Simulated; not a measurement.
## H_N (+2) in a 96-atom cell of Al3GaN4 (Pm)

How does the lattice of Al3GaN4 (Pm) respond to H_N at charge +2, and which states lie at the filling edge? The model is a cell of 96 host atoms with 1 N taken out and 1 H put in.

Main program and level: unnamed code; plane-wave PAW DFT, PBEsol; relaxation and single points of a defect supercell at fixed charge in a uniform background.

## Step 1: Set-up

The cell holds 96 atoms: 36 Al, 12 Ga, 47 N and 1 H. Cell: a = 10.087 Å, b = 9.390 Å, c = 10.836 Å, α = 90.0°, β = 90.0°, γ = 90.0°. It derives from Al3GaN4 (space group Pm). Nearest the centre at fractional (0.561, 0.500, 0.584): H78 at 0.00 Å, Al66 at 1.90 Å, Al91 at 1.90 Å, Al75 at 1.90 Å, Al73 at 1.91 Å, N23 at 3.07 Å, N48 at 3.09 Å, N32 at 3.09 Å. The cell carries charge +2.

Screening for the image-charge correction: ε∞ = (4.99, 4.79, 4.80), ε0 = (9.98, 8.63, 8.67), from a response run on this crystal (DFPT, PBEsol) at that run's own cell.

The cell's shortest repeat is 9.4 Å.

## Step 2: Relaxation, PBEsol

Each atom starts 0.05 Å or so off its site in a random direction: a symmetric start keeps its symmetry, and would miss off-centre moves and Jahn–Teller distortions. Forces are taken at one point at (¼, ¼, ¼). The cell holds 2 electrons fewer than the neutral one, with a uniform background that keeps it neutral on the whole.

File qp2.relax/input.yaml:

```yaml
crystal:
  lattice:
    - [10.08692036, 0.0, 0.00025278]
    - [0.0, 9.39015678, 0.0]
    - [-0.00644816, 0.0, 10.83601904]
  atoms:
    - { symbol: Al, position: [0.25011429, 0.16666667, 0.08366547] }
    - { symbol: Al, position: [0.00045975, 0.16666667, 0.41740262] }
    - { symbol: Al, position: [0.00054363, 0.0, 0.16584607] }
    - { symbol: Ga, position: [0.24970976, 0.0, 0.33310101] }
    - { symbol: "N", position: [0.05558729, 0.0, 0.33316331] }
    - { symbol: "N", position: [0.06122767, 0.16666667, 0.08357752] }
    - { symbol: "N", position: [0.31256195, 0.16666667, 0.42009678] }
    - { symbol: "N", position: [0.31159516, 0.0, 0.16314772] }
    - { symbol: Al, position: [0.25011429, 0.16666667, 0.58366547] }
    - { symbol: Al, position: [0.00045975, 0.16666667, 0.91740262] }
    - { symbol: Al, position: [0.00054363, 0.0, 0.66584607] }
    - { symbol: Ga, position: [0.24970976, 0.0, 0.83310101] }
    - { symbol: "N", position: [0.05558729, 0.0, 0.83316331] }
    - { symbol: "N", position: [0.06122767, 0.16666667, 0.58357752] }
    - { symbol: "N", position: [0.31256195, 0.16666667, 0.92009678] }
    - { symbol: "N", position: [0.31159516, 0.0, 0.66314772] }
    - { symbol: Al, position: [0.25011429, 0.5, 0.08366547] }
    - { symbol: Al, position: [0.00045975, 0.5, 0.41740262] }
    - { symbol: Al, position: [0.00054363, 0.33333333, 0.16584607] }
    - { symbol: Ga, position: [0.24970976, 0.33333333, 0.33310101] }
    - { symbol: "N", position: [0.05558729, 0.33333333, 0.33316331] }
    - { symbol: "N", position: [0.06122767, 0.5, 0.08357752] }
    - { symbol: "N", position: [0.31256195, 0.5, 0.42009678] }
    - { symbol: "N", position: [0.31159516, 0.33333333, 0.16314772] }
    - { symbol: Al, position: [0.25011429, 0.5, 0.58366547] }
    - { symbol: Al, position: [0.00045975, 0.5, 0.91740262] }
    - { symbol: Al, position: [0.00054363, 0.33333333, 0.66584607] }
    - { symbol: Ga, position: [0.24970976, 0.33333333, 0.83310101] }
    - { symbol: "N", position: [0.05558729, 0.33333333, 0.83316331] }
    - { symbol: "N", position: [0.06122767, 0.5, 0.58357752] }
    - { symbol: "N", position: [0.31256195, 0.5, 0.92009678] }
    - { symbol: "N", position: [0.31159516, 0.33333333, 0.66314772] }
    - { symbol: Al, position: [0.25011429, 0.83333333, 0.08366547] }
    - { symbol: Al, position: [0.00045975, 0.83333333, 0.41740262] }
    - { symbol: Al, position: [0.00054363, 0.66666667, 0.16584607] }
    - { symbol: Ga, position: [0.24970976, 0.66666667, 0.33310101] }
    - { symbol: "N", position: [0.05558729, 0.66666667, 0.33316331] }
    - { symbol: "N", position: [0.06122767, 0.83333333, 0.08357752] }
    - { symbol: "N", position: [0.31256195, 0.83333333, 0.42009678] }
    - { symbol: "N", position: [0.31159516, 0.66666667, 0.16314772] }
    - { symbol: Al, position: [0.25011429, 0.83333333, 0.58366547] }
    - { symbol: Al, position: [0.00045975, 0.83333333, 0.91740262] }
    - { symbol: Al, position: [0.00054363, 0.66666667, 0.66584607] }
    - { symbol: Ga, position: [0.24970976, 0.66666667, 0.83310101] }
    - { symbol: "N", position: [0.05558729, 0.66666667, 0.83316331] }
    - { symbol: "N", position: [0.06122767, 0.83333333, 0.58357752] }
    - { symbol: "N", position: [0.31256195, 0.83333333, 0.92009678] }
    - { symbol: "N", position: [0.31159516, 0.66666667, 0.66314772] }
    - { symbol: Al, position: [0.75011429, 0.16666667, 0.08366547] }
    - { symbol: Al, position: [0.50045975, 0.16666667, 0.41740262] }
    - { symbol: Al, position: [0.50054363, 0.0, 0.16584607] }
    - { symbol: Ga, position: [0.74970976, 0.0, 0.33310101] }
    - { symbol: "N", position: [0.55558729, 0.0, 0.33316331] }
    - { symbol: "N", position: [0.56122767, 0.16666667, 0.08357752] }
    - { symbol: "N", position: [0.81256195, 0.16666667, 0.42009678] }
    - { symbol: "N", position: [0.81159516, 0.0, 0.16314772] }
    - { symbol: Al, position: [0.75011429, 0.16666667, 0.58366547] }
    - { symbol: Al, position: [0.50045975, 0.16666667, 0.91740262] }
    - { symbol: Al, position: [0.50054363, 0.0, 0.66584607] }
    - { symbol: Ga, position: [0.74970976, 0.0, 0.83310101] }
    - { symbol: "N", position: [0.55558729, 0.0, 0.83316331] }
    - { symbol: "N", position: [0.56122767, 0.16666667, 0.58357752] }
    - { symbol: "N", position: [0.81256195, 0.16666667, 0.92009678] }
    - { symbol: "N", position: [0.81159516, 0.0, 0.66314772] }
    - { symbol: Al, position: [0.75011429, 0.5, 0.08366547] }
    - { symbol: Al, position: [0.50045975, 0.5, 0.41740262] }
    - { symbol: Al, position: [0.50054363, 0.33333333, 0.16584607] }
    - { symbol: Ga, position: [0.74970976, 0.33333333, 0.33310101] }
    - { symbol: "N", position: [0.55558729, 0.33333333, 0.33316331] }
    - { symbol: "N", position: [0.56122767, 0.5, 0.08357752] }
    - { symbol: "N", position: [0.81256195, 0.5, 0.42009678] }
    - { symbol: "N", position: [0.81159516, 0.33333333, 0.16314772] }
    - { symbol: Al, position: [0.75011429, 0.5, 0.58366547] }
    - { symbol: Al, position: [0.50045975, 0.5, 0.91740262] }
    - { symbol: Al, position: [0.50054363, 0.33333333, 0.66584607] }
    - { symbol: Ga, position: [0.74970976, 0.33333333, 0.83310101] }
    - { symbol: "N", position: [0.55558729, 0.33333333, 0.83316331] }
    - { symbol: H, position: [0.56122767, 0.5, 0.58357752] }
    - { symbol: "N", position: [0.81256195, 0.5, 0.92009678] }
    - { symbol: "N", position: [0.81159516, 0.33333333, 0.66314772] }
    - { symbol: Al, position: [0.75011429, 0.83333333, 0.08366547] }
    - { symbol: Al, position: [0.50045975, 0.83333333, 0.41740262] }
    - { symbol: Al, position: [0.50054363, 0.66666667, 0.16584607] }
    - { symbol: Ga, position: [0.74970976, 0.66666667, 0.33310101] }
    - { symbol: "N", position: [0.55558729, 0.66666667, 0.33316331] }
    - { symbol: "N", position: [0.56122767, 0.83333333, 0.08357752] }
    - { symbol: "N", position: [0.81256195, 0.83333333, 0.42009678] }
    - { symbol: "N", position: [0.81159516, 0.66666667, 0.16314772] }
    - { symbol: Al, position: [0.75011429, 0.83333333, 0.58366547] }
    - { symbol: Al, position: [0.50045975, 0.83333333, 0.91740262] }
    - { symbol: Al, position: [0.50054363, 0.66666667, 0.66584607] }
    - { symbol: Ga, position: [0.74970976, 0.66666667, 0.83310101] }
    - { symbol: "N", position: [0.55558729, 0.66666667, 0.83316331] }
    - { symbol: "N", position: [0.56122767, 0.83333333, 0.58357752] }
    - { symbol: "N", position: [0.81256195, 0.83333333, 0.92009678] }
    - { symbol: "N", position: [0.81159516, 0.66666667, 0.66314772] }
  host:
    repeats: [2, 3, 2]
    atoms:
      - { symbol: Al, position: [0.50022857, 0.5, 0.16733093] }
      - { symbol: Al, position: [0.00091951, 0.5, 0.83480524] }
      # ... 6 more atoms of the perfect host
total_charge: 2
basis:
  ecutwfc: 420
  xc_grid: 2
hamiltonian:
  xc: pbesol
kpoints:
  mp_grid: { grid: [1, 1, 1], shift: [0.25, 0.25, 0.25] }
scf:
  occupations: { method: fixed }
  max_iter: 80
output:
  forces: true
  charged_corrections:
    epsilon: [4.99, 4.79, 4.8]
    static_epsilon: [9.98, 8.63, 8.67]
    defect_position: [0.561228, 0.5, 0.583578]
relax:
  f_tol: 0.02
  max_steps: 80
  random_displacement: { amplitude: 0.05, seed: 2142 }
checkpoint:
  write: "../qp2.relax.run"
  compress: false
  write_wavefunctions: true
  write_every: 100000
```

On the command line:

```sh
$ dft run input.yaml --threads 8 --pin off --max-ram 14131MiB --backend cpu --events-out ev --progress --plain --runs-dir out
```

Numbers of over 12 decimals in the logs are rounded to 6 here.

What it wrote:

```text
[... repeated set-up lines and file paths are left out, and long positions are rounded to six places ...]
Engine: dft, aarch64-unknown-linux-gnu
Pseudopotentials: kind: paw
Pseudopotential: Al, paw, valence charge 3, recommended cutoff 420 eV (normal), Al.paw
Pseudopotential: Ga, paw, valence charge 13, recommended cutoff 420 eV (normal), Ga.paw
Pseudopotential: N, paw, valence charge 5, recommended cutoff 420 eV (normal), N.paw
Pseudopotential: H, paw, valence charge 1, recommended cutoff 420 eV (normal), H.paw
Functional definition: PBEsol
  exchange = pbesol_x
  correlation = pbesol_c
Crystal: 96 atoms, lattice volume = 1026.364 Å³
Basis set: ecut = 420 eV, 20007 PW (Γ), exchange–correlation on 144×128×150 points (8 copies of the dense FFT grid, shifted against one another)
Bands: 345, of which v1, the nominal top of the filled ones, is band 249 counted from 1 (248 counted from 0)
Symmetry: 1 space group operations
k-points: 1
Non-local potential: Al, projectors of the file, l = 0: 2, l = 1: 2, l = 2: 1
Non-local potential: Ga, projectors of the file, l = 0: 2, l = 1: 2, l = 2: 3, l = 3: 1
Non-local potential: N, projectors of the file, l = 0: 2, l = 1: 2, l = 2: 1
Non-local potential: H, projectors of the file, l = 0: 2, l = 1: 1
PAW form: soft (Blöchl's): semilocal exchange-correlation on the pseudo side does not see the compensation charge
PAW frozen core: Al, regenerated for the run's functional, and the local potential with it (the file was generated under x = pbe(κ = 0.804, μ = 0.219515), c = pbe(β = 0.066725))
PAW frozen core: Ga, regenerated for the run's functional, and the local potential with it (the file was generated under x = pbe(κ = 0.804, μ = 0.219515), c = pbe(β = 0.066725))
PAW frozen core: N, regenerated for the run's functional, and the local potential with it (the file was generated under x = pbe(κ = 0.804, μ = 0.219515), c = pbe(β = 0.066725))
PAW one-centre angular grid: Al, 110 points (default); XC on 64 Gauss nodes
PAW one-centre angular grid: Ga, 590 points (default); XC on 64 Gauss nodes
PAW one-centre angular grid: N, 110 points (default); XC on 64 Gauss nodes
PAW one-centre angular grid: H, 110 points (default); XC on 64 Gauss nodes
Initial density: superposition of atomic densities (neutral atoms scaled as one to the charged cell's electrons: chi_scale 0, normalization atom), corrected by the library's trained network
Initial wavefunctions: pseudopotential atomic-orbital guess
Functional: x = pbesol(κ = 0.804, μ = 0.123457), c = pbesol(β = 0.046)
SCF iter   1: F=—  HF=-81736.974092 eV  |F-HF|=—  |Δ(HF+E_count)|=         —  Δρ=1.14e-2  dr2=3.71e0  ethr=1.77e-3  ⟨swp⟩=5.0  Hψ=1149  notcnv=0  defer=93
preconditioner: auto → Resta (q_TF=auto, 2.418 Å⁻¹)  ε∞=4.1  [insulator: Δε(μ)=2.865 eV  Ē_g=14.741 eV  n_scr=252 (ndim 8)  ℏωp=25.9 eV  f_vac=0.000  ε∞_Penn≈4.1]
SCF iter   2: F=—  HF=-81736.009162 eV  |F-HF|=—  |Δ(HF+E_count)|=   9.65e-1  Δρ=4.06e-3  dr2=6.68e-1  ethr=7.44e-4  ⟨swp⟩=4.0  Hψ=569  notcnv=0  defer=94
SCF iter   3: F=—  HF=-81735.791951 eV  |F-HF|=—  |Δ(HF+E_count)|=   2.17e-1  Δρ=2.38e-3  dr2=7.99e-2  ethr=1.34e-4  ⟨swp⟩=3.0  Hψ=588  notcnv=0  defer=94
SCF iter   4: F=—  HF=-81735.761463 eV  |F-HF|=—  |Δ(HF+E_count)|=   3.05e-2  Δρ=9.91e-4  dr2=1.07e-2  ethr=1.60e-5  ⟨swp⟩=3.0  Hψ=505  notcnv=0  defer=94
SCF iter   5: F=—  HF=-81735.759690 eV  |F-HF|=—  |Δ(HF+E_count)|=   1.77e-3  Δρ=3.37e-4  dr2=1.23e-3  ethr=2.14e-6  ⟨swp⟩=2.0  Hψ=500  notcnv=0  defer=94
SCF iter   6: F=—  HF=-81735.757424 eV  |F-HF|=—  |Δ(HF+E_count)|=   2.27e-3  Δρ=1.10e-4  dr2=1.34e-4  ethr=2.46e-7  ⟨swp⟩=2.0  Hψ=590  notcnv=0  defer=94
SCF iter   7: F=—  HF=-81735.757399 eV  |F-HF|=—  |Δ(HF+E_count)|=   2.46e-5  Δρ=3.96e-5  dr2=1.67e-5  ethr=2.69e-8  ⟨swp⟩=2.0  Hψ=485  notcnv=0  defer=94
SCF iter   8: F=-81735.757397 eV  HF=-81735.757399 eV  |F-HF|=2.20e-6  |Δ(HF+E_count)|=   8.98e-9  Δρ=1.94e-5  dr2=3.95e-6  ethr=2.01e-9  ⟨swp⟩=3.0  Hψ=847  notcnv=0
SCF 1 converged in 8 iterations: F = -81735.757397 eV  dr2 = 3.95e-6
  greatest PAW one-centre occupation: 0.996 electrons in one spin orbital (limit 2), on the Ga atom at site 19 (counted from 0), in its partial waves of l = 2
relax step   1: F+E_penalty+E_count = -81735.75739674 eV  Δ(F+E_penalty+E_count) = +0.000e0 eV  max|allowed force component| = 3.713e0 eV/Å  Δτ_max = 0.0000 Å  (8 SCF iters, dr2 threshold 1.00e-5 eV, accepted)
[... the SCF cycles and remarks between the steps are left out from here to the last step ...]
relax step   2: F+E_penalty+E_count = -81739.01970929 eV  Δ(F+E_penalty+E_count) = -3.262e0 eV  max|allowed force component| = 1.229e0 eV/Å  Δτ_max = 0.1970 Å  (6 SCF iters, dr2 threshold 1.00e-4 eV, accepted)
relax step   3: F+E_penalty+E_count = -81740.00662325 eV  Δ(F+E_penalty+E_count) = -9.869e-1 eV  max|allowed force component| = 3.270e-1 eV/Å  Δτ_max = 0.0902 Å  (6 SCF iters, dr2 threshold 9.44e-5 eV, accepted)
relax step   4: F+E_penalty+E_count = -81740.06189921 eV  Δ(F+E_penalty+E_count) = -5.528e-2 eV  max|allowed force component| = 8.055e-2 eV/Å  Δτ_max = 0.0314 Å  (5 SCF iters, dr2 threshold 7.57e-6 eV, accepted)
relax step   5: F+E_penalty+E_count = -81740.06906675 eV  Δ(F+E_penalty+E_count) = -7.168e-3 eV  max|allowed force component| = 3.970e-2 eV/Å  Δτ_max = 0.0341 Å  (6 SCF iters, dr2 threshold 4.06e-7 eV, accepted)
relax step   6: F+E_penalty+E_count = -81740.07134520 eV  Δ(F+E_penalty+E_count) = -2.278e-3 eV  max|allowed force component| = 2.307e-2 eV/Å  Δτ_max = 0.0293 Å  (6 SCF iters, accepted)
relax step   7: F+E_penalty+E_count = -81740.07158241 eV  Δ(F+E_penalty+E_count) = -2.372e-4 eV  max|allowed force component| = 2.870e-2 eV/Å  Δτ_max = 0.0371 Å  (6 SCF iters, accepted)
SCF iter   1: F=—  HF=-81740.074100 eV  |F-HF|=—  |Δ(HF+E_count)|=         —  Δρ=1.55e-4  dr2=2.98e-4  ethr=7.07e-7  ⟨swp⟩=4.0  Hψ=673  notcnv=0  defer=94
SCF iter   2: F=—  HF=-81740.074044 eV  |F-HF|=—  |Δ(HF+E_count)|=   5.61e-5  Δρ=8.40e-5  dr2=8.55e-5  ethr=5.99e-8  ⟨swp⟩=2.0  Hψ=354  notcnv=0  defer=93
SCF iter   3: F=—  HF=-81740.071817 eV  |F-HF|=—  |Δ(HF+E_count)|=   2.23e-3  Δρ=3.35e-5  dr2=1.27e-5  ethr=1.72e-8  ⟨swp⟩=2.0  Hψ=464  notcnv=0  defer=92
SCF iter   4: F=—  HF=-81740.071814 eV  |F-HF|=—  |Δ(HF+E_count)|=   3.04e-6  Δρ=6.29e-6  dr2=3.77e-7  ethr=2.55e-9  ⟨swp⟩=2.0  Hψ=502  notcnv=0  defer=92
SCF iter   5: F=-81740.071814 eV  HF=-81740.071814 eV  |F-HF|=2.82e-8  |Δ(HF+E_count)|=   1.30e-8  Δρ=1.96e-6  dr2=3.73e-8  ethr=2.01e-11  ⟨swp⟩=4.0  Hψ=848  notcnv=0
SCF 8 converged in 5 iterations: F = -81740.071814 eV  dr2 = 3.73e-8
relax step   8: F+E_penalty+E_count = -81740.07181386 eV  Δ(F+E_penalty+E_count) = -2.314e-4 eV  max|allowed force component| = 5.816e-3 eV/Å  Δτ_max = 0.0120 Å  (5 SCF iters, accepted)
NSCF: frozen V_eff on 1 k-points
the band table was solved once a step of the walk had ended and its energy, with any forces and stress, was formed, with the checks that follow a solve (1634 applications of the Hamiltonian). They found nothing against the state; [...]
SCF converged after 5 iterations
Free energy (F): -81740.071814 eV
Harris-Foulkes:  -81740.071814 eV  (|F-HF|=2.82e-8)
Internal energy: -81740.071814 eV  (E = F + TS)
E sigma→0 (E₀):  -81740.071814 eV
Fermi energy:    7.484903 eV
--- Per-component energies (eV) ---
  E_band       = 233.868310
  E_kinetic    = 8527.784277
  E_local      = -38377.170839  (includes V_loc(G=0)·N_el)
  E_nonlocal   = 7663.575574
  E_hartree    = 16935.323222
  E_xc         = -5085.651093
  E_vxc        = -5383.770847  (∫ρ·V_xc dr)
  E_paw        = -45588.486187  (= ΣΔE_a)
  E_vpaw       = -6067.200306  (= ΣTr[D̂ρ^β])
  E_aug_tail   = 0.002383  (compensation charges beyond the density's cutoff)
  E_ewald      = -25827.814535
  E_core_change = 12.365383  (= ΣΔE_core)
  E_smearing   = -0.000000  (= −TS)
  E_closure    = 0.000000  (closes the sum)
  E_deformation_potential = 34.626557  (in the stress; not in F)
  Σ components = -81740.071814   (vs F -81740.071814, Δ=0.00e0)
--- Forces (eV/Å), atoms counted from 1 ---
  atom   1  Al    -0.00148731    -0.00029754    -0.00029141
  atom   2  Al    -0.00089327    -0.00131017    -0.00109200
  [... 20 atoms left out ...]
  atom  23  N     -0.00032093     0.00046339     0.00166640
  [... 8 atoms left out ...]
  atom  32  N      0.00038247     0.00375519     0.00058508
  [... 15 atoms left out ...]
  atom  48  N     -0.00012676    -0.00237919     0.00061012
  [... 17 atoms left out ...]
  atom  66  Al     0.00426141    -0.00014196    -0.00581541
  [... 6 atoms left out ...]
  atom  73  Al    -0.00477825     0.00081919     0.00067235
  [... 1 atom left out ...]
  atom  75  Al     0.00460857    -0.00424914     0.00236763
  [... 2 atoms left out ...]
  atom  78  H     -0.00246089     0.00019051    -0.00160386
  [... 1 atom left out ...]
  atom  80  N      0.00544385     0.00044677    -0.00126968
  [... 10 atoms left out ...]
  atom  91  Al     0.00443576     0.00428724     0.00267162
  [... 4 atoms left out ...]
  atom  96  N      0.00446255    -0.00036394    -0.00079479
  max |Σ_I F_I| component: 2.24e-4 eV/Å
--- Charged-cell corrections in eV (Makov–Payne, q = +2.000 e, ε = [9.980, 8.630, 8.670]) ---
  F (periodic)     = -81740.071814  (uncorrected; the corrections below are reported, never added to it)
  E_corr1          = +0.886747  (monopole, q²α_M/2ε̄L, of the cell on which ε is isotropic)
  F Makov-Payne    = -81739.185067  (F + E_corr1; no measured alignment; for a localised charge, not one spread in a band: unchecked)
  no potential alignment in this run, which stands beside a crystal: run the host's input off dft write-host-input, and read the two finished runs by dft place-levels (neither reads a slab, a wire or a sheet, whose cell leaves a vacuum)
--- Band table (eV) ---
  k-point 0: bands = ["-7.5541", "-7.2319", "-7.1887", "-7.1121", [... 337 left out ...] "17.3628", "17.3913", "17.4142", "17.4498"]
--- Relaxed structure (8 steps of the walk, 8 accepted, 0 SCFs on fresh bases) ---
  F+E_penalty+E_count = -81740.07181386 eV   max|allowed force component| = 5.816e-3 eV/Å
  atoms:
    - { symbol: Al, position: [0.250068, 0.165810, 0.083852] }
    - { symbol: Al, position: [0.000124, 0.165635, 0.416996] }
    [... 20 atoms left out ...]
    - { symbol: N, position: [0.310637, 0.499624, 0.421288] }
    [... 8 atoms left out ...]
    - { symbol: N, position: [0.309792, 0.333821, 0.662851] }
    [... 15 atoms left out ...]
    - { symbol: N, position: [0.309866, 0.665226, 0.662848] }
    [... 17 atoms left out ...]
    - { symbol: Al, position: [0.491992, 0.499607, 0.399139] }
    [... 6 atoms left out ...]
    - { symbol: Al, position: [0.788681, 0.499526, 0.584048] }
    [... 1 atom left out ...]
    - { symbol: Al, position: [0.492482, 0.316034, 0.674645] }
    [... 2 atoms left out ...]
    - { symbol: H, position: [0.551691, 0.499461, 0.584636] }
    [... 1 atom left out ...]
    - { symbol: N, position: [0.811401, 0.330912, 0.664759] }
    [... 10 atoms left out ...]
    - { symbol: Al, position: [0.492485, 0.683210, 0.674666] }
    [... 4 atoms left out ...]
    - { symbol: N, position: [0.811384, 0.668182, 0.664727] }
```

Run time: 84 s. Hardware: 8 threads of Arm Neoverse V1, shared host; peak memory 2.2 GiB.

Step by step:

| step | energy less that of the first step (eV) | largest force component (eV/Å) |
| --- | --- | --- |
| 1 | 0.0000 | 3.7133 |
| 2 | -3.2623 | 1.2289 |
| 3 | -4.2492 | 0.3270 |
| 4 | -4.3045 | 0.0805 |
| 5 | -4.3117 | 0.0397 |
| 6 | -4.3139 | 0.0231 |
| 7 | -4.3142 | 0.0287 |
| 8 | -4.3144 | 0.0058 |

The atoms that moved most (Å, from the sites as typed, ahead of the random displacement, the mean shift of all atoms taken out):

| atom | dx | dy | dz | length |
| --- | --- | --- | --- | --- |
| Al73 | 0.390 | 0.000 | 0.003 | 0.390 |
| Al66 | -0.085 | 0.000 | -0.200 | 0.217 |
| Al91 | -0.081 | 0.159 | 0.094 | 0.202 |
| Al75 | -0.081 | -0.158 | 0.094 | 0.201 |
| H78 | -0.096 | -0.001 | 0.010 | 0.096 |
| N30 | -0.062 | 0.000 | -0.001 | 0.062 |
| Al43 | 0.027 | 0.037 | 0.023 | 0.051 |
| Al27 | 0.028 | -0.036 | 0.023 | 0.051 |

The largest force component ends at 0.0058 eV/Å, within the tolerance of 0.02 eV/Å. The energy fell by 4.31 eV, counted from the randomly displaced start.

Neighbours of H78 at the end:

| atom | distance (Å) |
| --- | --- |
| Al75 | 2.068 |
| Al91 | 2.070 |
| Al66 | 2.098 |
| Al73 | 2.391 |
| N23 | 3.007 |
| N48 | 3.016 |
| N32 | 3.016 |
| Al25 | 3.083 |
| N77 | 3.111 |
| N93 | 3.113 |
| N62 | 3.121 |
| N94 | 3.123 |
| N69 | 3.139 |
| N85 | 3.140 |

[end of part 1 of 2]

[Logs are printed without paths, hosts, clocks, repeated set-up lines and the standing remarks that a program may print on its own settings, such as how far it seeks lower states.]

[Hosts, paths, dates, database ids (printed as entryN), source tags and the programs' standing remarks are cut or masked in the printed files.]

[A defect's name tells the site on which it was built; relaxed atoms can leave that site.]

[For some hosts the program warned that the k-mesh of the response run may be too coarse for force constants and the static dielectric constant; such warnings are not shown here.]
